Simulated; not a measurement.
# P_i (4-fold void) (−1) in a 54-atom cell of BP (F-43m), part 2 of 2

Aim: the structure, spin and electronic states of P_i (4-fold void) in BP (F-43m) with charge −1. The model is a cell of 54 host atoms with 1 P put in.

Plane-wave PAW DFT, r2SCAN; relaxation and single points of a defect supercell at fixed charge in a uniform background.

So far. Step 2 (Relaxing the atoms, r2SCAN): Among the atoms that came to bonding distance: P22–P55 1.97 Å (from 2.27).

## Step 3: Single point

Level of this step: plane-wave PAW DFT, r2SCAN; single point of a charged defect supercell on the structure relaxed with r2SCAN; PAW set soft_1.

This run also reports how far each state near the gap is spread, and the spin density at the nuclei.

File qm1_M2.point/input.yaml:

```yaml
crystal:
  checkpoint: "../qm1_M2.relax.run"
  host: checkpoint
total_charge: -1
basis:
  ecutwfc: 500
  xc_grid: 2
hamiltonian:
  xc: r2scan
  pseudopotentials: { kind: paw, paw: { folder: soft_1 } }
kpoints:
  mp_grid: { grid: [2, 2, 2], shift: [0.5, 0.5, 0.5] }
magnetization:
  spin_polarized: true
  initial_magnetization: 2
  spin_locking: { lock_magnetization: hard }
scf:
  occupations: { method: fixed }
  max_iter: 80
output:
  forces: true
  eigenvalues: true
  charged_corrections:
    epsilon: 9.31
    static_epsilon: 9.42
    defect_position: [0.75, 0.083333, 0.75]
  eigenstates: { localisation: true }
  populations: true
  efg: {}
checkpoint:
  read: "../qm1_M2.relax.run"
  write: "../qm1_M2.point.run"
  compress: false
  write_wavefunctions: false
  write_every: 100000
```

Launch:

```
dft run input.yaml --threads 4 --pin off --max-ram 7536MiB --backend cpu --events-out ev --progress --plain --runs-dir out
```

Numbers of over 12 decimals in the logs are rounded to 6 here.

The program printed:

```text
[...]
crystal.checkpoint: the structure is that of <dir>, a `relax` run, at its step 22: its result, under r2scan at a charge of -1 e; 55 atoms read, 0 with a starting moment; crystal.structure_sha256 for this input is
[...]
Crystal: 55 atoms, lattice volume = 630.129 Å³
Basis set: ecut = 500 eV, 16049 PW (Γ), exchange–correlation on 144×144×144 points (8 copies of the dense FFT grid, shifted against one another)
Bands: 167, of which v1, the nominal top of the filled ones, is band 111 counted from 1 (110 counted from 0)
Symmetry: 1 space group operations
[...]
k-points: 4 of 8 (time reversal used)
[...]
Stability of the state it starts from, as read at its close in the collinear treatment: not read, because the mixer in use, unlike msr1, does not test its closes by its own steps (another_mixer); its run was given moments
Starting moments: Σ|m| = 2 μB on 55 of 55 sites; this step starts from the density that it was given
[...]
SCF iter   1: F=—  HF=-25490.155796 eV  |F-HF|=—  |Δ(HF+E_count)|=         —  Δρ=5.50e-7 (↑5.50e-7 ↓5.43e-7)  dr2=6.47e-9  dr2_τ=3.50e-11  dr2_m=8.03e-12  M=2.000 μB ∫|m|=2.048 μB  β_m=1.20  ethr=9.22e-12  ⟨swp⟩=3.5  Hψ=3145  notcnv=0
[...]
SCF iter   2: F=-25490.155796 eV  HF=-25490.155796 eV  |F-HF|=2.16e-9  |Δ(HF+E_count)|=   1.68e-9  Δρ=4.20e-7 (↑4.20e-7 ↓4.19e-7)  dr2=3.73e-9  dr2_τ=1.87e-11  dr2_m=6.71e-13  M=2.000 μB ∫|m|=2.048 μB  ethr=2.92e-12  ⟨swp⟩=2.1  Hψ=2257  notcnv=0
SCF 1 converged in 2 iterations: F = -25490.155796 eV  dr2 = 3.73e-9
[...]
this state was not tested for a lower state beside it, because the mixer in use, unlike msr1, does not test its closes by its own steps (another_mixer; see scf.mixing.algorithm and scf.lower_state_search)
SCF converged after 2 iterations
Magnetization: 2.0000 μB (112.0000 up, 110.0000 down)
Absolute magnetization: 2.0500 μB (∫|ρ↑−ρ↓|, with the PAW one-centre terms)
[...]
Per-site moments (μB) at R_I (Å): [(0.00662208, 0.808452), (0.00622666, 0.807680), (0.00407626, 0.808152), [... 52 left out ...]
Free energy (F): -25490.155796 eV
[...]
Internal energy: -25490.155796 eV  (E = F + TS)
E sigma→0 (E₀):  -25490.155796 eV
Fermi energy:    10.782621 (↑ 11.457307, ↓ 9.734310) eV
[...]
--- Forces (eV/Å), atoms counted from 1 ---
  atom   1  B     -0.00050680     0.00053927     0.00036142
  atom   2  P     -0.00022136    -0.00106236    -0.00348387
  [... 2 atoms left out ...]
  atom   5  B     -0.00304068     0.00499955    -0.00088000
  [... 18 atoms left out ...]
  atom  24  P     -0.00482910    -0.00413285    -0.00101396
  [... 11 atoms left out ...]
  atom  36  P      0.00218626    -0.00288790    -0.00179642
  atom  37  B      0.00003139     0.00060609     0.00081546
  [... 2 atoms left out ...]
  atom  40  P      0.00283602     0.00335220    -0.00238599
  atom  41  B      0.00444925    -0.00430892     0.00435545
  [... 5 atoms left out ...]
  atom  47  B     -0.00087562    -0.00095730     0.00315350
  [... 4 atoms left out ...]
  atom  52  P     -0.00090939     0.00265668     0.00009169
  [... 1 atom left out ...]
  atom  54  P     -0.00019350    -0.00190082     0.00185726
  atom  55  P     -0.00276510    -0.00728203    -0.01440628
  max |Σ_I F_I| component: 1.57e-3 eV/Å
--- PAW observables at the nuclei: V_zz in 10²¹ V/m², potentials from the cell's mean, atoms counted from 1 ---
  [... 8 lines on atoms farther from the defect left out ...]
  atom   5  B  V_zz =    -0.199639   η = 0.8240   by run symmetry: allowed
            electrostatic potential = -326.024606 V   contact ρ = 485.190521 e/Å³   contact ρ_s (e/Å³): all electrons +0.081376, valence +0.075651
  [... 36 lines on atoms farther from the defect left out ...]
  atom  24  P  V_zz =    -1.272824   η = 0.9605   by run symmetry: allowed
[...]
atom  36  P  V_zz =    +0.958850   η = 0.6093   by run symmetry: allowed
[...]
atom  37  B  V_zz =    +0.073788   η = 0.8096   by run symmetry: allowed
[...]
atom  40  P  V_zz =    -1.833682   η = 0.3147   by run symmetry: allowed
[...]
atom  41  B  V_zz =    -0.452424   η = 0.2974   by run symmetry: allowed
[...]
atom  47  B  V_zz =    -0.330472   η = 0.8506   by run symmetry: allowed
[...]
atom  52  P  V_zz =    -1.630282   η = 0.6348   by run symmetry: allowed
[...]
atom  54  P  V_zz =    +0.140867   η = 0.5273   by run symmetry: allowed
[...]
atom  55  P  V_zz =    -5.885515   η = 0.3055   by run symmetry: allowed
[...]
--- Charged-cell corrections in eV (Makov–Payne, q = -1.000 e, ε = 9.310 of the electrons, 9.420 with the ions) ---
[...]
E_corr1          = +0.260537  (monopole, q²α_M/2εL)
  F Makov-Payne    = n/a  (the rows are of the electrons' constant alone; dft place-levels tells what screens the charge)
[...]
--- Band table (eV; the first three rows and the last of 8) ---
[...]
[... further k-points left out ...]
--- Löwdin populations: 55 sites ---
  site symbol       q [e]    m [muB]
     0      B      3.6565     0.0188
     1      P      4.3075     0.0148
  [... 2 atoms left out ...]
     4      B      3.6548     0.0156
  [... 18 atoms left out ...]
    23      P      4.2600     0.0143
  [... 11 atoms left out ...]
    35      P      4.2688     0.0170
    36      B      3.6642     0.0142
  [... 2 atoms left out ...]
    39      P      4.2568     0.0243
    40      B      3.6549     0.0644
  [... 5 atoms left out ...]
    46      B      3.7038     0.0801
  [... 4 atoms left out ...]
    51      P      4.2532     0.0249
  [... 1 atom left out ...]
    53      P      4.3097     0.0125
    54      P      4.6568     0.1106
  spilling = 0.010058 (of n_electrons = 222.000000)
```

It took 56 s on 4 threads of Arm Neoverse V1, shared host; peak memory 3 GiB.

From eigenstates.tsv, first k-point; energies on the run's zero. The participation number counts the atoms that a state is spread over, of 55; bands count from 0.

```tsv
spin	band	energy (eV)	occupation	participation	largest share on	share
down	104	8.306	1.00	52.6	B47	0.03
down	105	8.401	1.00	50.9	B41	0.04
down	106	8.758	1.00	21.2	P55	0.12
down	107	9.055	1.00	34.1	P55	0.11
down	108	9.205	1.00	52.8	B17	0.03
down	109	9.424	1.00	16.8	P55	0.20
down	110	10.108	0.00	9.4	P22	0.30
down	111	11.156	0.00	51.7	P22	0.04
down	112	11.382	0.00	52.3	P10	0.03
down	113	11.436	0.00	50.4	B45	0.04
down	114	11.544	0.00	50.4	P46	0.03
up	106	8.541	1.00	17.0	P22	0.16
up	107	8.942	1.00	22.5	P55	0.15
up	108	9.105	1.00	47.7	P22	0.06
up	109	9.293	1.00	40.4	P55	0.08
up	110	9.430	1.00	16.4	P22	0.15
up	111	11.044	1.00	48.8	P22	0.04
up	112	11.308	0.00	51.6	P10	0.03
up	113	11.362	0.00	50.6	B45	0.03
up	114	11.463	0.00	50.6	P46	0.03
up	115	11.588	0.00	51.1	B47	0.03
up	116	11.645	0.00	48.3	B35	0.03
```

Under r2SCAN at the first k-point of a 2×2×2 shifted mesh, the highest filled state is spin up, spread over 49 of 55 atoms, and the lowest empty one, 0.94 eV below it, is spin down, spread over 9 of 55 atoms.

Löwdin populations of the atoms near the centre, and their excess over far atoms of the same element, which can also hold differences between inequivalent host sites (the log counts sites from 0):

```tsv
atom	distance from the centre (Å)	electrons	excess
P55	1.36	4.657	0.360
B41	1.93	3.655	-0.002
B47	1.98	3.704	0.047
B5	2.02	3.655	-0.002
B37	2.02	3.664	0.008
P24	2.30	4.260	-0.037
P36	2.31	4.269	-0.028
P54	2.33	4.310	0.013
```

The largest moments in the atoms' spheres: P22 0.15, B41 0.04, P55 0.04, B47 0.04, B45 0.04, B11 0.03 μB.

Contact couplings A = (2/3) μ0 ge μB gN μN ρs / (2S h), for each element's most abundant magnetic isotope:

```tsv
atom	isotope	distance from the centre (Å)	contact spin density (e/Å³)	A (MHz)
P22	31P	3.11	2.18	292.1
P55	31P	1.36	0.896	120.3
P34	31P	3.86	0.518	69.5
P26	31P	5.03	0.490	65.8
P10	31P	5.05	0.430	57.7
P40	31P	2.34	0.410	55.0
P4	31P	5.01	0.397	53.3
P2	31P	5.05	0.366	49.2
P24	31P	2.30	0.357	47.8
P16	31P	3.97	0.353	47.4
```

## Step 4: Results

- charge: −1
- total moment: 2.00 μB, locked in the input
- energy over the lowest state of this charge, uncorrected: 1.05 eV
- energy gained in the first finished relaxation of this state as set up: 5.09 eV, from the start as set up
- largest displacement from the places given at the start: 1.37 Å
- neighbours of P55: B 1.85, B 1.91, P 1.97, P 2.39, P 2.47, B 2.68, B 2.70 Å
- highest filled state at the first k-point: spin up, spread over 49 of 55 atoms
- lowest empty state at the first k-point: 0.94 eV below it, spin down, spread over 9 of 55 atoms

What this shows: At charge −1 the cell relaxes by 5.09 eV from its start (a figure that depends in part on that start) in its first finished relaxation; after the last one (r2SCAN) atoms stand up to 1.37 Å from the places given at the start; at the first k-point the highest filled state is spread over 49 of 55 atoms and the lowest empty one lies 0.94 eV below it. Another run of this charge, with another spin or start, lies 1.05 eV lower under r2SCAN at a 2×2×2 shifted mesh, so this is not the ground state. The energy fell by 5.092 eV from the randomly displaced start; against the sites as typed, P55 ends farthest off, by 1.37 Å, once the mean shift is taken out. P55 ends 1.36 Å from where it was put, so the defect's name tells the start alone. Under r2SCAN the spin or a carrier reads as spread out; as far as it is, those hyperfine couplings shrink as the cell grows and aren't those of a centre alone. Limits: r2SCAN makes the gap too small and tends to spread out bound carriers.

[Logs are printed without paths, hosts, clocks, repeated set-up lines and the standing remarks that a program may print on its own settings, such as how far it seeks lower states.]

[Hosts, paths, dates, database ids (printed as entryN), source tags and the programs' standing remarks are cut or masked in the printed files.]

[A defect's name tells the site on which it was built; relaxed atoms can leave that site.]

[For some hosts the program warned that the k-mesh of the response run may be too coarse for force constants and the static dielectric constant; such warnings are not shown here.]
